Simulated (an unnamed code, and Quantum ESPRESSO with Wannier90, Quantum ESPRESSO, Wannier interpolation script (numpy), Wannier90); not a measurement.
# ZrRh: Hall conductivities by two programs

Aim: run one cell of ZrRh through two programs and see how far the Hall conductivities agree.

Main program and level: unnamed code, and Quantum ESPRESSO with Wannier90; PBEsol, plane waves, spinors with spin–orbit coupling; Wannier interpolation.

## (1) Starting point

The structure is tetragonal, space group P4/mmm (No. 123). Conventional cell: a = 3.246 Å, b = 3.246 Å, c = 3.351 Å, α = 90.00°, β = 90.00°, γ = 90.00°. Zr has 8 Rh at 2.84 Å nearest. Rh has 8 Zr at 2.84 Å nearest. Farther neighbours are not listed.

Structure file:

```cif
data_structure
_symmetry_space_group_name_H-M 'P 1'
_symmetry_Int_Tables_number 1
_cell_length_a 3.2462
_cell_length_b 3.2462
_cell_length_c 3.3513
_cell_angle_alpha 90.000
_cell_angle_beta 90.000
_cell_angle_gamma 90.000
_cell_volume 35.32
loop_
_atom_site_label
_atom_site_type_symbol
_atom_site_fract_x
_atom_site_fract_y
_atom_site_fract_z
_atom_site_occupancy
Zr1 Zr 0.00000 0.00000 0.50000 1
Rh2 Rh 0.50000 0.50000 0.00000 1
```

The cell is taken from the Materials Project. The cell comes from a database of computed structures and need not be a phase that has been made.

## (2) The state with spin–orbit coupling, the unnamed code

Without spin–orbit coupling the spin Hall conductivity of a non-magnetic crystal vanishes, so the run uses two-component states. It also sets the energy scale for the windows of the Wannier step. A path through the zone is solved too, as a test for the model.

The input, input.yaml:

```yaml
crystal:
  lattice:
    - [3.2462420851, 0.0, 0.0]
    - [0.0, 3.2462420851, 0.0]
    - [0.0, 0.0, 3.3512636763]
  atoms:
    - { symbol: Zr, position: [0.0, 0.0, 0.5] }
    - { symbol: Rh, position: [0.5, 0.5, 0.0] }
kpoints:
  mp_grid: { grid: [7, 7, 6] }
  band_path:
    path:
      - [0.0, 0.0, 0.0]
      - [0.0, 0.5, 0.0]
      - [0.5, 0.5, 0.0]
      - [0.0, 0.0, 0.0]
      - [0.0, 0.0, 0.5]
      - [0.0, 0.5, 0.5]
    npoints: 15
scf:
  occupations: { method: fermi_dirac, width: 0.05 }
  n_extra_bands: 25
  max_iter: 120
hamiltonian:
  xc: pbesol
magnetization:
  noncollinear: true
  spin_orbit: true
output:
  write_bands: true
  eigenvalues: true
checkpoint:
  write: ck
```

Launch:

```sh
> dft run input.yaml --threads 2 --pin off --max-ram 6144MiB --backend cpu --events-out ev --progress --plain --runs-dir out
```

Numbers of over 12 decimals in the logs are rounded to 6 here.

The log of the run:

```text
scf.n_extra_bands = 25 over 29 filled bands (N_el = 29.0): the run solves 54 bands
Engine: dft, aarch64-unknown-linux-gnu
Pseudopotentials: kind: paw_fr
Pseudopotential: Zr, paw_fr, valence charge 12, recommended cutoff 420 eV (normal), Zr.paw#standard-fr
Pseudopotential: Rh, paw_fr, valence charge 17, recommended cutoff 420 eV (normal), Rh.paw#standard-fr
Functional definition: PBEsol
[...]
k-point 0: bands = [... 25 lower, 15.7838, 16.0234, 16.0234, 19.1031, 19.1031, 19.4333, 19.4333, 22.3450, ... 21 higher]
  k-point 1: bands = [... 25 lower, 15.7982, 16.1065, 16.1065, 18.6253, 18.6253, 19.4965, 19.4965, 21.1418, ... 21 higher]
  k-point 2: bands = [... 25 lower, 15.8413, 16.3200, 16.3200, 17.5630, 17.5630, 19.0068, 19.0068, 19.6895, ... 21 higher]
  k-point 39: bands = [... 25 lower, 15.9218, 16.1628, 16.1628, 17.2193, 17.2193, 17.5859, 17.5859, 22.6152, ... 21 higher]
[key lines of the parts left out:]
SCF converged after 9 iterations
Magnetization: |M| = 0.0000 μB,  M = (+0.0000, +0.0000, +0.0000) μB
Free energy (F): -10471.482486 eV
Fermi energy:    18.242882 eV
```

It took 16 s on 2 threads of Arm Neoverse V1, shared host; peak memory 0.5 GiB.

Read from the output:

```
Fermi energy : 18.24 eV
```

The run, held to time reversal, converged; its Fermi energy lies at 18.24 eV on this program's zero.

## (3) Overlaps and projections

Hall sums need up to millions of k-points, far too many to solve directly. Wannier functions carry the Hamiltonian from a coarse mesh to any point. States in the frozen window are kept exactly on the mesh, and the wide outer window gives the s and p orbitals states to project on.

Trial orbitals: Zr 5s, Zr 5p, Zr 4d, Rh 5s, Rh 5p and Rh 4d (36 spinor functions). The windows are counted from the Fermi energy of the run before: outer to 36.7 eV above it, frozen to 3.0 eV.

input.yaml, the sections that differ from step 2:

```yaml
kpoints:
  mp_grid: { grid: [7, 7, 6] }
checkpoint:
  read: ck
output:
  wannier:
    kmesh: [4, 4, 4]
    projections:
      - { species: Zr, l: s, shell: 5 }
      - { species: Zr, l: p, shell: 5 }
      - { species: Zr, l: d, shell: 4 }
      - { species: Rh, l: s, shell: 5 }
      - { species: Rh, l: p, shell: 5 }
      - { species: Rh, l: d, shell: 4 }
    seedname: w
    disentanglement:
      window: [11.04, 54.93]
      frozen_window: [11.04, 21.24]
      conv_tol: 1.0e-07
      mix: 0.5
    minimise: true
    conv_tol: 1.0e-05
    max_iter: 1500
    write_tb: true
# crystal, scf, hamiltonian, magnetization: as in step 2
```

The log of the run:

```text
Zr: the file doesn't list 5p, so it is added from the neutral free atom; the dataset's partial waves leave at most 3.6e-4 of an orbital's norm unspanned inside its sphere
Rh: the file doesn't list 5p, so it is added from the neutral free atom; the dataset's partial waves leave at most 1.1e-4 of an orbital's norm unspanned inside its sphere
[...]
Crystal: 2 atoms, lattice volume = 35.316 Å³
[...]
k-point 2: bands = [... 25 lower, 15.8413, 16.3200, 16.3200, 17.5630, 17.5630, 19.0068, 19.0068, 19.6895, ... 21 higher]
  k-point 39: bands = [... 25 lower, 15.9218, 16.1628, 16.1628, 17.2193, 17.2193, 17.5859, 17.5859, 22.6151, ... 21 higher]
Wannier search: line search 1 of at most 1500: gauge-dependent spread (as the search counts it) 20.3231950 Å², largest recent change 9.2e0 Å² and fall left 8.4e-2 Å² against conv_tol 1.0e-5 Å², 0 stops escaped
[key lines of the parts left out:]
SCF converged after 3 iterations
Magnetization: |M| = 0.0000 μB,  M = (+0.0000, +0.0000, +0.0000) μB
Free energy (F): -10471.482486 eV
Fermi energy:    18.242874 eV
```

Elapsed: 53 s, on 2 threads; peak memory 0.7 GiB; 1.7 min of CPU time.

Numbers from this step:

- gauge-invariant spread: 33.26 Å²
- total spread: 39.63 Å²
- line searches of the spread: 30
- subspace iterations: 148
- mean miss of frozen states between mesh points: 0.006387 eV

The run warns that some states missed the solver's threshold; the test on the path below shows whether that reached the model.

## (4) Sums over the zone

The spin Berry curvature peaks sharply where spin–orbit coupling splits states near the Fermi energy, so the sum is repeated on finer meshes, and a temperature smooths the occupation step.

A script picks the subspace from the projections, lowers the spread by a short descent, and takes spin and orbital operators from the orthonormalised projections. Pairs of states closer than 0.02 eV are damped in the spin and orbital sums (the key broadening serves the optics alone). Meshes are rounded to multiples of the Wannier mesh, and the results are averaged over the point group, which imposes its zeros and equalities. The tops of the windows are set anew from the energies on the Wannier mesh. The key l_leaves_out drops the listed p shells from the orbital operator. 

The input, berry.in:

```
seed = w
model = projections
fermi_energy = 18.24288
temperature = 100
threads = 2
electrons = 13
meshes = 20 20 20  44 44 44  64 64 64
reduce_mesh = true
outer_window = 11.04 53.96
frozen_window = 11.04 21.24
subspace_iterations = 15
spread_steps = 150
start = atomic
l_leaves_out = 2 5  # p shells of the metals
broadening = 0.2
bands_file = bands.tsv
path = 0 0 0  0 0.5 0  0.5 0.5 0  0 0 0  0 0 0.5  0 0.5 0.5
check_window = 1.5
```

Launch:

```sh
> python berry.py berry.in
```

The log of the run:

```text
Wannier interpolation of Berry-phase quantities

 bands 88, functions 36, k-points 64 (4 4 4), neighbours 6
 states in the outer window: 62 to 70; frozen: 16 to 22
 subspace: Omega_I = 33.7268 A^2 after 15 iterations; least singular value of the projections 4.28e-02; spread descent 47 steps; share on the trial orbitals 0.9874
 total spread 53.9960 A^2
   n      centre (A)                     spread (A^2)
   1   -0.0002    0.0000    1.6757     1.8042
   2    0.0002    0.0000    1.6756     1.8042
   3    0.0000    0.0000    1.6751     2.4198
   4    0.0000    0.0000    1.6760     2.4198
   5    0.0003    0.0000    1.6756     2.3517
   6   -0.0003    0.0000    1.6756     2.3517
[...]
sums are averaged over 32 operations of the point group (16 with time reversal)
 Fermi level of the model for 13 electrons at 100 K: 18.2111 eV (-32 meV from the typed one)

 bands on the path within 1.5 eV of the Fermi level: miss against the run's own, r.m.s. 25.6 meV, largest 133 meV (914 levels)
 model ready after 13 s

 anomalous Hall conductivity at the Fermi level (S/cm)
   mesh            T = 0: yz          zx          xy    |  T: yz          zx          xy       seconds   points summed
   20   20   20          0.0         0.0         0.0  |         0.0         0.0         0.0      11.1      8000
   44   44   44          0.0         0.0         0.0  |         0.0         0.0         0.0      11.1      8064
   64   64   64          0.0         0.0         0.0  |         0.0         0.0         0.0      35.3     25920
 mesh 20 20 20: spin Hall z:xy x:yz y:zx     519.3     282.4     297.1; orbital    2071.6    2020.7    1803.4; Nernst   0.000   0.000   0.000
 mesh 44 44 44: spin Hall z:xy x:yz y:zx     502.6     289.2     316.3; orbital    1989.4    2044.1    1929.8; Nernst   0.000   0.000   0.000
 mesh 64 64 64: spin Hall z:xy x:yz y:zx     509.8     282.3     314.6; orbital    2044.7    2026.2    1885.2; Nernst   0.000   0.000   0.000
 largest part removed by the averaging on the shifted mesh 20 20 20 (noise of model and mesh): ahc 0, shc 11, ohc 126

 at the Fermi level, T = 100 K: states below 12.999, density of states 1.891 /eV a cell
[...]
plasma energies xx yy zz (eV):    6.627    6.627    6.804
[...]
spin Hall conductivity ((hbar/e) S/cm); rows current, columns field
   x         0.0        0.0        0.0
             0.0        0.0      282.3
             0.0     -314.6        0.0
   y         0.0        0.0     -282.3
             0.0        0.0        0.0
           314.6        0.0        0.0
   z         0.0      509.8        0.0
          -509.8        0.0        0.0
             0.0        0.0        0.0
 orbital (atom-centred) Hall conductivity ((hbar/e) S/cm); rows current, columns field
   x         0.0        0.0        0.0
             0.0        0.0     2026.2
             0.0    -1885.2        0.0
   y         0.0        0.0    -2026.2
             0.0        0.0        0.0
          1885.2        0.0        0.0
   z         0.0     2044.7        0.0
         -2044.7        0.0        0.0
             0.0        0.0        0.0
[...]
done after 71 s
```

It took 71 s on 2 threads; peak memory 0.32 GiB; 2.2 min of CPU time.

Counting electrons on the dense mesh moves the Fermi energy by -32 meV from the typed one; the mesh and smearing of the self-consistent run and the miss of the model all enter. All sums of the script use the moved value.

The model follows the run's bands within 1.5 eV of the Fermi energy to 26 meV r.m.s. and 133 meV at worst, inside the 50 and 400 meV that were set as limits.

On the meshes from coarse to fine the spin Hall component z:xy at 100 K reads 519, 503 and 510 (hbar/e) S/cm. The last step changes it by about 1 %, so at the Fermi energy the sum has settled for this model.

T = 100 K, mesh [64, 64, 64]. Table of spin Hall conductivity by shift of the Fermi energy, zero at the neutral filling; values in (hbar/e) S/cm:

```tsv
shift of the Fermi energy (eV)	z:xy	x:yz	y:zx
-1.50	102	127	130
-1.40	96.4	131	132
-1.30	92.9	137	138
-1.20	99.9	158	159
-1.10	138	218	215
-1.00	148	215	192
-0.90	165	240	237
-0.80	148	368	367
-0.65	190	497	500
-0.55	290	337	355
-0.45	743	624	643
-0.35	1244	645	658
-0.25	570	416	411
-0.15	529	349	379
-0.05	566	308	330
0.00	510	282	315
0.05	484	290	278
0.15	390	247	261
0.25	375	210	202
0.35	352	83.7	44.1
0.45	296	-5.9	-13.9
0.55	232	63.7	57.5
0.65	88.8	166	130
0.80	-337	181	151
0.90	63.7	163	132
1.00	432	242	231
1.10	281	112	107
1.20	476	454	463
1.30	-195	149	176
1.40	-282	17.2	36.7
1.50	-202	-151	-141
```

## (5) Self-consistent run, Quantum ESPRESSO

The second program starts from the same cell.

The input, scf.in:

```
&control
  calculation = 'scf', prefix = 'w', outdir = './tmp', pseudo_dir = './pseudo'
/
&system
  ibrav = 0, nat = 2, ntyp = 2
  ecutwfc = 75
  occupations = 'smearing', smearing = 'fd', degauss = 0.003675
  nbnd = 55
  noncolin = .true., lspinorb = .true.
/
&electrons
  conv_thr = 1e-09, mixing_beta = 0.4, mixing_mode = 'plain', electron_maxstep = 100
/
CELL_PARAMETERS angstrom
 3.24624209 0.00000000 0.00000000
 0.00000000 3.24624209 0.00000000
 0.00000000 0.00000000 3.35126368
ATOMIC_SPECIES
 Zr 1.0 Zr.upf
 Rh 1.0 Rh.upf
ATOMIC_POSITIONS crystal
 Zr 0.00000000 0.00000000 0.50000000
 Rh 0.50000000 0.50000000 0.00000000
K_POINTS automatic
 7 7 6 0 0 0
```

Launch:

```sh
> OMP_NUM_THREADS=1 mpirun -n 2 pw.x -nk 2 -in scf.in > scf.out
```

The log of the run:

```text
[excerpt: banner, timings and solver notes left out]
Program PWSCF v.7.5 starts
     bravais-lattice index     =            0
     lattice parameter (alat)  =       6.1345  a.u.
     unit-cell volume          =     238.3236 (a.u.)^3
     number of atoms/cell      =            2
     number of atomic types    =            2
     number of electrons       =        29.00
     number of Kohn-Sham states=           55
[...]
Called by electrons:
     Called by c_bands:
     Called by *egterg:
     Called by h_psi:
     General routines
     Parallel routines
=------------------------------------------------------------------------------=
   JOB DONE.
=------------------------------------------------------------------------------=
=------------------------------------------------------------------------------=
   JOB DONE.
=------------------------------------------------------------------------------=
[key lines of the parts left out:]
!    total energy              =    -335.71766255 Ry
the Fermi energy is    18.4337 ev
convergence has been achieved in   9 iterations
```

This step gave:

```
Fermi energy : 18.43 eV
```

The run, held to time reversal, converged; its Fermi energy lies at 18.43 eV on this program's zero.

## (6) States on the Wannier mesh

This interface needs every point of a uniform mesh, without symmetry, and many empty states for the outer window.

The input, nscf.in:

```
&control
  calculation = 'nscf', prefix = 'w', outdir = './tmp', pseudo_dir = './pseudo', verbosity = 'low'
/
&system
  ibrav = 0, nat = 2, ntyp = 2
  ecutwfc = 75
  occupations = 'smearing', smearing = 'fd', degauss = 0.003675
  nbnd = 90
  noncolin = .true., lspinorb = .true.
  nosym = .true., noinv = .true.
/
&electrons
  conv_thr = 1e-09, mixing_beta = 0.4, mixing_mode = 'plain', electron_maxstep = 100, diago_full_acc = .true.
/
CELL_PARAMETERS angstrom
 3.24624209 0.00000000 0.00000000
 0.00000000 3.24624209 0.00000000
 0.00000000 0.00000000 3.35126368
ATOMIC_SPECIES
 Zr 1.0 Zr.upf
 Rh 1.0 Rh.upf
ATOMIC_POSITIONS crystal
 Zr 0.00000000 0.00000000 0.50000000
 Rh 0.50000000 0.50000000 0.00000000
K_POINTS crystal
64
 0.0000000000 0.0000000000 0.0000000000 0.01562500
 0.0000000000 0.0000000000 0.2500000000 0.01562500
 0.0000000000 0.0000000000 0.5000000000 0.01562500
 ... (the rest of the uniform mesh)
```

Launch:

```sh
> OMP_NUM_THREADS=1 mpirun -n 2 pw.x -nk 2 -in nscf.in > nscf.out
```

The log of the run:

```text
[excerpt: banner, timings and solver notes left out]
[banner, memory and clock lines left out]
     bravais-lattice index     =            0
     lattice parameter (alat)  =       6.1345  a.u.
     unit-cell volume          =     238.3236 (a.u.)^3
     number of atoms/cell      =            2
     number of atomic types    =            2
     number of electrons       =        29.00
     number of Kohn-Sham states=           90
     kinetic-energy cutoff     =      75.0000  Ry
     charge density cutoff     =     300.0000  Ry
[...]
38.5863  38.5863  44.0256  44.0256  44.2109  44.2109  44.5542  44.5542
    45.6370  45.6370  45.8288  45.8288  46.0698  46.0698  46.5972  46.5972
    49.5192  49.5192  50.3057  50.3057  54.0917  54.0917  54.4847  54.4847
    54.9852  54.9852  57.0387  57.0387  58.0149  58.0149  58.6065  58.6065
    59.2732  59.2732
     the Fermi energy is    18.1104 ev
     (compare with:    18.4337 eV, computed in scf)
     XML data file, pseudopotentials, collected wavefunctions
```

## (7) Overlaps, projections and spin matrices

Overlaps between neighbouring points give spreads and the position operator; the spin matrices serve the spin current.

The input, pw2wan.in:

```
&inputpp
  outdir = './tmp', prefix = 'w', seedname = 'w'
  write_mmn = .true., write_amn = .true., write_spn = .true., spn_formatted = .true.
/
```

Launch:

```sh
> OMP_NUM_THREADS=1 mpirun -n 2 pw2wannier90.x -in pw2wan.in > pw2wannier90.out
```

The log of the run:

```text
[excerpt: banner, timings and solver notes left out]
[banner, memory and clock lines left out]
     Reading nscf_save data
     ./tmp/w.save/
     IMPORTANT: XC functional enforced from input :
     Exchange-correlation= PBESOL
                           (   1   4  10   8   0   0   0)
     Any further DFT definition will be discarded
     Please, verify this is what you really want
     Reading collected, re-writing distributed wavefunctions
      Spin CASE ( non-collinear )
  Wannier mode is: standalone
  -----------------
  *** Reading nnkp
  -----------------
[...]
0.000000    0.000000    0.516176  1  1  1    1.000000
[... cut ...]
  *** Compute  A projections
  Number of local k points =       64
  AMN calculated
  ---------------
  *** Compute  M
  ---------------
  Number of local k points =       64
  MMN calculated
  ------------------
  *** Compute  Spin
  ------------------
  Number of local k points =       64
  SPIN calculated
  *** Orbital terms are not computed
  *** SHC terms are not computed
  ----------------
  *** Write bands
  ----------------
  *** Plot info is not printed
  *** Parity info is not printed
  ------------
  *** Stop pp
  ------------
     Internal routines:
     Internal routines:
```

## (8) Wannier90

The subspace is chosen for smoothness across the zone with the frozen states kept; with no localisation steps the functions are the projections of the trial orbitals on that subspace.

The input, w.win:

```
num_wann = 36
num_bands = 74
exclude_bands = 1-16
dis_win_max = 56.23
dis_froz_max = 21.43
dis_num_iter = 100
dis_conv_tol = 1e-7
dis_mix_ratio = 0.8
num_iter = 0
conv_tol = 1e-6
conv_window = 4
num_print_cycles = 50
guiding_centres = true
spinors = true
spn_formatted = true
write_u_matrices = true
begin projections
f=0.000000,0.000000,0.500000:s;p;d
f=0.500000,0.500000,0.000000:s;p;d
end projections
begin unit_cell_cart
ang
 3.24624209 0.00000000 0.00000000
 0.00000000 3.24624209 0.00000000
 0.00000000 0.00000000 3.35126368
end unit_cell_cart
begin atoms_frac
Zr 0.00000000 0.00000000 0.50000000
Rh 0.50000000 0.50000000 0.00000000
end atoms_frac
mp_grid = 4 4 4
begin kpoints
 0.0000000000 0.0000000000 0.0000000000
 0.0000000000 0.0000000000 0.2500000000
 0.0000000000 0.0000000000 0.5000000000
 ... (the rest of the uniform mesh)
end kpoints
```

Launch:

```sh
> OMP_NUM_THREADS=1 mpirun -n 2 wannier90.x w > wannier90.out
```

The log of the run:

```text
[excerpt: banners, tables of k-points and intermediate centres left out]
                                    SYSTEM
                                    ------
                              Lattice Vectors (Ang)
                    a_1     3.246242   0.000000   0.000000
                    a_2     0.000000   3.246242   0.000000
                    a_3     0.000000   0.000000   3.351264
                   Unit Cell Volume:      35.31591  (Ang^3)
                        Reciprocal-Space Vectors (Ang^-1)
                    b_1     1.935526   0.000000   0.000000
[...]
 All done: wannier90 exiting
```

Wannier90's subspace iteration was stopped at its cap, which is common practice; the check of the interpolation is the first test of the model.

Numbers from this step:

| Property | Result |
| --- | --- |
| gauge-invariant spread | 33.04 Å² |
| diagonal spread | 2.18e-4 Å² |
| off-diagonal spread | 22.83 Å² |
| total spread | 55.87 Å² |

Interpolated by postw90 (geninterp) along a path through the zone, the model misses the run's bands near the Fermi energy by 20 meV r.m.s. (106 meV at most).

(Part 1 of 2 ends here.)

[Logs and program files are shortened in this print: banners, set-up blocks, solver, clock and traceback lines can be left out without a mark of their own.]

[Logs are printed without paths, hosts, clocks, repeated set-up lines and the standing remarks that a program may print on its own settings, such as how far it seeks lower states.]

[Hosts, paths, dates, database ids (printed as entryN), source tags and the programs' standing remarks are cut or masked in the printed files.]

[Where a cell is said to come from a database of computed structures, the database is the Materials Project.]

[Lattice constants of own cells that a recipe calls measured were typed without a cited source.]
